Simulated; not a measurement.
# ScAl (Pm-3m): phonon inputs changed

Wanted: the effect of changed and faulty phonon settings on ScAl (Pm-3m).

Program: an electronic-structure code. Level of theory: DFT LDA, scalar-relativistic, plane waves, PAW. Results are calculated unless marked as measured.

### 1. The starting structure

The structure is cubic, space group Pm-3m (No. 221). The conventional cell has a = 3.307 Å, b = 3.307 Å, c = 3.307 Å, α = 90.00°, β = 90.00°, γ = 90.00°. Nearest to Sc lie 8 Al at 2.86 Å. Al has 8 Sc at 2.86 Å nearest. Farther neighbours are not listed.

### 2. Zone-centre response

The cell comes from relaxations at this level that are not shown. The zone centre comes first: it holds the modes that light can see, as far as symmetry allows. No field response is asked, since the mesh shows no gap.

The input, input.yaml:

```yaml
crystal:
  lattice:
    - [3.3070649254, 0.0, 0.0]
    - [0.0, 3.3070649254, 0.0]
    - [0.0, 0.0, 3.3070649254]
  atoms:
    - { symbol: Sc, position: [0.5, 0.5, 0.5] }
    - { symbol: Al, position: [0.0, 0.0, 0.0] }
kpoints:
  mp_grid: { grid: [12, 12, 12] }
hamiltonian:
  xc: lda
scf:
  occupations: { method: methfessel_paxton, width: 0.15 }
output:
  eigenvalues: true
phonons:
  method: dfpt
```

Run with:

```bash
$ dft run input.yaml --threads 4 --pin off --max-ram 7168MiB --backend cpu --events-out ev --progress --plain --runs-dir out
```

Numbers of over 12 decimals in the logs are rounded to 6 here.

What it wrote:

```text
Engine: dft, aarch64-unknown-linux-gnu
Pseudopotentials: kind: paw
Pseudopotential: Sc, paw, valence charge 11, recommended cutoff 420 eV (normal), Sc.paw
Pseudopotential: Al, paw, valence charge 3, recommended cutoff 420 eV (normal), Al.paw
Functional definition: SPW92
  exchange = slater_x
  correlation = pw_c
Crystal: 2 atoms, lattice volume = 36.168 Å³
Basis set: ecut = 420 eV, 739 PW (Γ), exchange–correlation on 48×48×48 points (8 copies of the dense FFT grid, shifted against one another)
Bands: 11, of which v1, the nominal top of the filled ones, is band 7 counted from 1 (6 counted from 0)
Symmetry: 48 space group operations
k-points: 196 of 1728 (irreducible under 8 space group operations, time reversal used)
Non-local potential: Sc, projectors of the file, l = 0: 3, l = 1: 2, l = 2: 3, l = 3: 1
Non-local potential: Al, projectors of the file, l = 0: 2, l = 1: 2, l = 2: 1
PAW form: soft (Blöchl's): semilocal exchange-correlation on the pseudo side does not see the compensation charge
PAW frozen core: Sc, regenerated for the run's functional, and the local potential with it (the file was generated under x = pbe(κ = 0.804, μ = 0.219515), c = pbe(β = 0.066725))
PAW frozen core: Al, regenerated for the run's functional, and the local potential with it (the file was generated under x = pbe(κ = 0.804, μ = 0.219515), c = pbe(β = 0.066725))
PAW one-centre angular grid: Sc, 590 points (default); XC on 64 Gauss nodes
PAW one-centre angular grid: Al, 110 points (default); XC on 64 Gauss nodes
Initial density: superposition of atomic densities (neutral atoms: chi_scale 0, normalization atom), corrected by the library's trained network
Initial wavefunctions: pseudopotential atomic-orbital guess
Functional: x = slater, c = lda
SCF iter   1: F=—  HF=-2602.871933 eV  |F-HF|=—  |Δ(HF+E_count)|=         —  Δρ=3.98e-3  dr2=5.53e-3  ethr=1.77e-3  ⟨swp⟩=5.0  Hψ=11435  notcnv=0
preconditioner: auto → none  [metal: Δε(μ)=0.083 eV  Ē_g=5.078 eV  σ=0.150 eV  W_gap=0.40  n_scr=6 (ndim 8)  ℏωp=15.1 eV  f_vac=0.000  D(μ)=0.70/eV (n_scr^D=0)  sad-step TF]
SCF iter   2: F=—  HF=-2602.871149 eV  |F-HF|=—  |Δ(HF+E_count)|=   7.84e-4  S|Δr|=    0.00e0  Δρ=2.45e-3  dr2=1.96e-3  ethr=3.95e-5  ⟨swp⟩=1.0  Hψ=3725  notcnv=0
SCF iter   3: F=—  HF=-2602.870857 eV  |F-HF|=—  |Δ(HF+E_count)|=   2.91e-4  S|Δr|=    0.00e0  Δρ=3.41e-4  dr2=7.04e-5  ethr=1.40e-5  ⟨swp⟩=1.9  Hψ=2468  notcnv=0
SCF iter   4: F=—  HF=-2602.870840 eV  |F-HF|=—  |Δ(HF+E_count)|=   1.74e-5  S|Δr|=    0.00e0  Δρ=1.45e-4  dr2=7.52e-6  ethr=5.03e-7  ⟨swp⟩=2.5  Hψ=3393  notcnv=0
SCF iter   5: F=—  HF=-2602.870839 eV  |F-HF|=—  |Δ(HF+E_count)|=   3.48e-7  S|Δr|=    0.00e0  Δρ=2.50e-5  dr2=2.49e-7  ethr=5.37e-8  ⟨swp⟩=2.5  Hψ=3099  notcnv=0
SCF iter   6: F=—  HF=-2602.870839 eV  |F-HF|=—  |Δ(HF+E_count)|=   2.99e-7  S|Δr|=    0.00e0  Δρ=2.67e-6  dr2=3.01e-9  ethr=1.78e-9  ⟨swp⟩=2.4  Hψ=2898  notcnv=0
SCF iter   7: F=—  HF=-2602.870839 eV  |F-HF|=—  |Δ(HF+E_count)|=  9.23e-11  S|Δr|=    0.00e0  Δρ=1.80e-7  dr2=1.99e-11  ethr=2.15e-11  ⟨swp⟩=2.6  Hψ=3169  notcnv=0
SCF iter   8: F=-2602.870839 eV  HF=-2602.870839 eV  |F-HF|=4.55e-13  |Δ(HF+E_count)|=  2.73e-12  S|Δr|=    0.00e0  Δρ=1.63e-8  dr2=6.04e-14  ethr=1.00e-12  ⟨swp⟩=4.3  Hψ=7170  notcnv=0
SCF 1 converged in 8 iterations: F = -2602.870839 eV  dr2 = 6.04e-14
  greatest PAW one-centre occupation: 0.998 electrons in one spin orbital (limit 2), on the Sc atom at site 0 (counted from 0), in its partial waves of l = 0
DFPT response loops at Γ: preconditioner auto → Kerker (q_TF=auto, 2.329 Å⁻¹) (partly filled bands, converged f_vac=0.000); β = 1.00, the filter's whole step (`scf.mixing.beta` (0.50) is not read by the response loops under this deck's `scf.mixing.preconditioner`; to damp them name `kerker` or `kerker_dos`, under which they read `scf.mixing.beta`, and type it under 1.00, their step now; both keys bind the ground state too); Broyden in place of MSR1
SCF converged after 8 iterations
Stability not checked: this state was not tested for a lower state beside it, because cold or Methfessel-Paxton smearing, or corrected tetrahedra, fill the levels in a way that the test cannot read (fill_not_monotonic; see scf.lower_state_search)
Free energy (F): -2602.870839 eV
Harris-Foulkes:  -2602.870839 eV  (|F-HF|=4.55e-13)
Internal energy: -2602.871741 eV  (E = F + TS)
E sigma→0 (E₀):  -2602.871065 eV
Entropy (-TS):   0.000902 eV (0.451 meV/atom)
Fermi energy:    9.997653 eV
--- Per-component energies (eV) ---
  E_band       = -142.481929
  E_kinetic    = 286.441649
  E_local      = -898.602014  (includes V_loc(G=0)·N_el)
  E_nonlocal   = 98.327350
  E_hartree    = 326.291047
  E_xc         = -143.597352
  E_vxc        = -159.324204  (∫ρ·V_xc dr)
  E_paw        = -1353.842075  (= ΣΔE_a)
  E_vpaw       = -121.906819  (= ΣTr[D̂ρ^β])
  E_aug_tail   = 0.000006  (compensation charges beyond the density's cutoff)
  E_ewald      = -918.250992
  E_core_change = 0.360639  (= ΣΔE_core)
  E_smearing   = 0.000902  (= −TS)
  E_closure    = -0.000000  (closes the sum)
  Σ components = -2602.870839   (vs F -2602.870839, Δ=0.00e0)
--- Band table (eV; the first three rows and the last of 196) ---
  k-point 0: bands = [... 3 lower, -17.6311, 1.3986, 9.2508, 9.2508, 12.8390, 12.8390, 12.8390, 13.9957]
  k-point 1: bands = [... 3 lower, -17.6297, 1.5030, 9.1625, 9.3038, 12.5064, 12.5064, 12.8552, 13.7028]
  k-point 2: bands = [... 3 lower, -17.6260, 1.8112, 8.8080, 9.4558, 11.9685, 11.9685, 12.9000, 13.2675]
  k-point 195: bands = [... 3 lower, -17.7935, 7.3475, 7.3475, 7.3475, 9.7457, 13.1651, 13.1651, 13.1651]
--- Phonons (Γ-DFPT): 2 representative perturbations + reference, on 196 of 1728 k-points (Σ response iterations 6) ---
  k mesh reduced under 8 symmetry operations, with k and −k counted as one. Each operation leaves every solved perturbation unchanged. A smaller set is not used because it would not reduce the number of displacements times k-points to solve
  ASR residual: 1.542e-5 → 0.000e0 eV/Å²; symmetrization residual: 4.057e-7 eV/Å²
  ASR residual per site (eV/Å²): 1.54e-5 1.48e-6
  Γ frequencies (cm⁻¹): 0.00 0.00 0.00 296.27 296.27 296.27
  non-analytic LO–TO correction: not included (Born effective charges unavailable; polar crystals: no LO–TO splitting at Γ)
```

Run time: 8.2 s. Hardware: 4 threads of Arm Neoverse N1, shared host; peak memory 0.54 GiB.

Reading the cycles: dr2 is the Hartree energy of the density residual (eV), the measure of convergence; HF is the Harris–Foulkes estimate of the energy, which meets the free energy F at convergence.

Numbers from this step:

```yaml
volume_per_atom: 18.08 Å³
gap_on_the_k_mesh: 0 eV
sum_rule_residual_before_enforcement: 1.54e-5 eV/Å²
point_group: m-3m
highest_optical_mode_at_the_zone_centre_no_lo_to_term: 296.3 cm⁻¹
lowest_optical_zone_centre_mode: 296.3 cm⁻¹
```

Patterns of degenerate modes are one choice out of their space. The modes at Γ (shares of kinetic energy by element, %):

```
mode  frequency (cm⁻¹)  symmetry  Sc %  Al %
   1               0.0  acoustic    62    38
   2               0.0  acoustic    62    38
   3               0.0  acoustic    62    38
   4             296.3       T1u    38    62
   5             296.3       T1u    38    62
   6             296.3       T1u    38    62
```

Displacements in mode 4 (296.3 cm⁻¹), the largest set to 1:
```
Sc1  0.00  0.00 -0.60
Al2  0.00  0.00  1.00
```

Before it was imposed, the acoustic sum rule was missed by 1.5e-5 eV/Å². Small misses are needed for a sound result but don't prove that mesh and cutoff are converged. The lowest optical mode is real, 296 cm⁻¹.

### 3. Response at finite wavevector

Stability and thermal properties need the whole zone. Linear response on a 4×4×4 q mesh gives force constants as far as a supercell of that size would.

input.yaml: that of step 2 with these lines changed.

```diff
@@ -18 +18,8 @@
   method: dfpt
+  qmesh: [4, 4, 4]
+  temperatures: { t_max: 1000, t_step: 50 }
+  qpath:
+    path:
+      - [[0.0, 0.0, 0.0], [0.0, 0.5, 0.0], [0.5, 0.5, 0.0], [0.0, 0.0, 0.0], [0.5, 0.5, 0.5], [0.0, 0.5, 0.0]]
+      - [[0.5, 0.5, 0.5], [0.5, 0.5, 0.0]]
+    npoints: 10
```

What it wrote:

```text
[...]
Crystal: 2 atoms, lattice volume = 36.168 Å³
Basis set: ecut = 420 eV, 739 PW (Γ), exchange–correlation on 48×48×48 points (8 copies of the dense FFT grid, shifted against one another)
Bands: 11, of which v1, the nominal top of the filled ones, is band 7 counted from 1 (6 counted from 0)
Symmetry: 48 space group operations
k-points: 84 of 1728
[...]
SCF iter   1: F=—  HF=-2602.871956 eV  |F-HF|=—  |Δ(HF+E_count)|=         —  Δρ=3.98e-3  dr2=5.52e-3  ethr=1.77e-3  ⟨swp⟩=5.0  Hψ=4905  notcnv=0
[...]
SCF iter   8: F=-2602.870839 eV  HF=-2602.870839 eV  |F-HF|=0.00e0  |Δ(HF+E_count)|=  2.73e-12  S|Δr|=    0.00e0  Δρ=1.98e-8  dr2=1.33e-13  ethr=1.00e-12  ⟨swp⟩=4.5  Hψ=3094  notcnv=0
SCF 1 converged in 8 iterations: F = -2602.870839 eV  dr2 = 1.33e-13
[...]
iter 1 solved again at ethr=3.33e-9 eV; its pass at ethr=3.10e-3 eV (dr2=4.66e-7 eV) is discarded
SCF iter   1: F=—  HF=-2602.870839 eV  |F-HF|=—  |Δ(HF+E_count)|=         —  Δρ=7.37e-8  dr2=4.61e-13  ethr=3.33e-9  ⟨swp⟩=3.0  Hψ=7940  notcnv=0
eigensolver tolerance schedule: the retry pair's looser diagonalisation over-reported the residual by 1012542.29 of it (diagonalisation noise at an unbounded share of the residual, at the tolerance the schedule requests for it); recorded, not acted on — ethr = c·dr2/N_el stays at c = 1.0e-1
[...]
SCF iter   2: F=-2602.870839 eV  HF=-2602.870839 eV  |F-HF|=4.55e-13  |Δ(HF+E_count)|=  3.08e-10  S|Δr|=    0.00e0  Δρ=3.23e-8  dr2=1.18e-13  ethr=1.00e-12  ⟨swp⟩=3.7  Hψ=3108  notcnv=0
SCF 2 converged in 2 iterations: F = -2602.870839 eV  dr2 = 1.18e-13
phonons: the bands overlap, so this run is a metal and interpolates without the dipole-dipole term. If the crystal is really an insulator or semiconductor, its LO-TO splitting is missing
NSCF: frozen V_eff on 84 k-points
[...]
DFPT response loops at q = (0, 0, 0) (fractional): preconditioner auto → Kerker (q_TF=auto, 2.329 Å⁻¹) (partly filled bands, converged f_vac=0.000); β = 1.00, the filter's whole step (`scf.mixing.beta` (0.50) is not read by the response loops under this deck's `scf.mixing.preconditioner`; to damp them name `kerker` or `kerker_dos`, under which they read `scf.mixing.beta`, and type it under 1.00, their step now; both keys bind the ground state too); Broyden in place of MSR1
[...]
SCF converged after 8 iterations
[...]
Free energy (F): -2602.870839 eV
[...]
Internal energy: -2602.871741 eV  (E = F + TS)
E sigma→0 (E₀):  -2602.871065 eV
Entropy (-TS):   0.000902 eV (0.451 meV/atom)
Fermi energy:    9.997653 eV
[...]
--- Band table (eV; the first three rows and the last of 84) ---
  k-point 0: bands = [... 3 lower, -17.6311, 1.3986, 9.2508, 9.2508, 12.8390, 12.8390, 12.8390, 13.9957]
  k-point 1: bands = [... 3 lower, -17.6297, 1.5030, 9.1625, 9.3038, 12.5064, 12.5064, 12.8552, 13.7028]
  k-point 2: bands = [... 3 lower, -17.6260, 1.8112, 8.8080, 9.4558, 11.9685, 11.9685, 12.9000, 13.2675]
  k-point 83: bands = [... 3 lower, -17.7935, 7.3475, 7.3475, 7.3475, 9.7457, 13.1651, 13.1651, 13.1651]
--- Phonons (Γ-DFPT): 2 representative perturbations + reference (Σ response iterations 6) ---
  ASR residual: 1.313e-5 → 0.000e0 eV/Å²; symmetrization residual: 6.186e-7 eV/Å²
  ASR residual per site (eV/Å²): 1.31e-5 8.51e-7
  Γ frequencies (cm⁻¹): 0.00 0.00 0.00 296.27 296.27 296.27
--- Phonons (arbitrary-q DFPT): 10 irreducible q on the 4×4×4 mesh ---
  q = [0.0000, 0.0000, 0.0000] (star 1, of the zone-centre solve; hermiticity 2.27e-7, symmetrization 4.03e-13): -0.00 0.00 0.00 296.27 296.27 296.27
  q = [0.0000, 0.0000, 0.2500] (star 6, 4 solved perturbations in 1848 linear systems a pass and spin channel, the states on 588 of 1728 k-point pairs; hermiticity 7.48e-8, symmetrization 3.75e-13): 130.27 130.27 135.05 280.70 280.70 292.37
[...]
q = [0.0000, 0.2500, -0.5000] (star 12, 6 solved perturbations on 588 of 1728 k-point pairs; hermiticity 2.29e-7, symmetrization 2.62e-9): 110.48 152.14 179.53 260.55 318.95 325.16
[...]
sum rule: each row above includes the acoustic sum rule's correction from the zone centre's row sums; it moved no ω² by more than (0.28 cm⁻¹)²
  mesh force constants: q→R imaginary residual 3.78e-18; ASR residual 1.313e-5 → 0.000e0 eV/Å²; symmetrization residual 7.105e-15 eV/Å²
  interpolated dispersion: 62 rows × 6 modes
  density of states and harmonic sums: on the 20×20×20 q-mesh, interpolated from the force constants of a 4×4×4 supercell (no non-analytic term)
  largest difference from the sums on the solved wave vectors: F 9.14e-3 eV, S 1.31e-5 and C_V 4.01e-6 eV/K
  zero-point energy: 0.083291 eV/cell   skipped modes (ω ≤ 0): 3   left out of the sums: 6.25e-5 of the cell's modes: C_V's classical limit lies that fraction below 3 k_B per atom; for a crystal, a wire or a layer, F and S can be off by more, and a phonons.interpolated_qmesh denser along its periods is the remedy for the sampling
```

It took 3.8 min on 4 threads; peak memory 1.2 GiB.

This step gave:

```
sum-rule residual before enforcement                    : 1.31e-5 eV/Å²
lowest frequency on the path                            : 0 cm⁻¹
highest frequency on the path or at a solved wavevector : 356.5 cm⁻¹
mean frequency                                          : 224 cm⁻¹
Debye temperature (second moment)                       : 444 K
logarithmic mean frequency                              : 204.7 cm⁻¹
lowest mode on the q mesh (acoustic modes at Γ apart)   : 55.25 cm⁻¹
zero-point energy per atom                              : 41.65 meV
heat capacity at 300 K                                  : 22.44 J/(mol atoms K)
vibrational entropy at 300 K                            : 26.71 J/(mol atoms K)
```

Frequencies (cm⁻¹) solved at each irreducible wavevector; negative means imaginary. Frequencies by wavevector, by row:

```
q in reciprocal lattice units  star  mode 1  mode 2  mode 3  mode 4  mode 5  mode 6
                        0 0 0     1       0       0       0   296.3   296.3   296.3
                     0 0 0.25     6   130.3   130.3   135.1   280.7   280.7   292.4
                     0 0 -0.5     3   184.8   184.8   249.6   250.9   251.8   251.8
                  0 0.25 0.25    12    55.2   160.2     211   258.6   269.4   325.9
                  0 0.25 -0.5    12   110.5   152.1   179.5   260.6   318.9   325.2
                  0 -0.5 -0.5     3    60.6    60.6   169.7     270   356.5   356.5
               0.25 0.25 0.25     8   138.7   138.7   172.9   301.2   304.9   304.9
               0.25 0.25 -0.5    12   104.2     160   216.5   256.8   322.9   336.3
               0.25 -0.5 -0.5     6   146.2   146.2   215.9   279.1   334.9   334.9
               -0.5 -0.5 -0.5     1   238.7   238.7   238.7   288.4   288.4   288.4
```

Symmetry leaves 10 wavevectors to solve. The lowest mode among them, the acoustic zeros apart, lies at q = (0, 0.25, 0.25) and is real, 55.2 cm⁻¹.

### 4. Test: a key typed from memory

The change under test: a key typed from memory. Against the base run the input also has no q mesh and a cap on SCF iterations.

input.yaml, the sections that differ from step 3:

```yaml
scf:
  occupations: { method: methfessel_paxton, width: 0.15 }
  max_iter: 50
phonons:
  method: dfpt
  dielectrics: [2, 2, 2]
# crystal, kpoints, hamiltonian, output: as in step 3
```

What it wrote:

```text
Error: YAML parse error: error: line 20 column 3: unknown field `dielectrics`, expected one of method, supercell, amplitude, qpath, qmesh, interpolated_qmesh, qpoints, eigenvectors, temperatures, dr2_threshold, exx_dynamical_matrix_threshold, symmetry_images, mixed_precision, dielectric, raman, dynamical_quadrupoles, non_analytic_term, field_mesh, carrier_screening, isolated, response_accuracy, lo_to_directions, rigi [...]
  --> <input>:20:3
   |
18 | phonons:
19 |   method: dfpt
20 |   dielectrics: [2, 2, 2]
   |   ^ unknown field `dielectrics`, expected one of method, supercell, amplitude, qpath, qmesh, interpolated_qmesh, qpoints, eigenvectors, temperatures, dr2_threshold, exx_dynamical_matrix_threshold, symmetry_images, mixed_precision, dielectric, raman, dynamical_quadrupoles, non_analytic_term, field_mesh, carrier_screening, isolated, response_accuracy, lo_to_directions, rigid_motions, displaced_sites, displacement_patterns, masses, electron_phonon_deformation_potentials, third_order, lattice_thermal_conductivity, electrical_resistivity, superconductivity, electron_phonon_force_constants, electron_occupations, carrier_mobility, self_consistent, thermal_expansion, commensurate_couplings
```

Run time: 0.01 s. Hardware: 4 threads; peak memory 0.17 GiB.

The input was rejected at the start.

The program's message: “Error: YAML parse error: error: line 20 column 3: unknown field `dielectrics`, expected one of method, supercell, amplitude, qpath, qmesh, interpolated_qmesh, qpoints, eigenvectors, temperatures, dr2_ …”

A key was misspelt on purpose.

[end of part 1 of 2]

[Logs are printed without paths, hosts, clocks, repeated set-up lines and the standing remarks that a program may print on its own settings, such as how far it seeks lower states.]

[Hosts, paths, dates, database ids (printed as entryN), source tags and the programs' standing remarks are cut or masked in the printed files.]
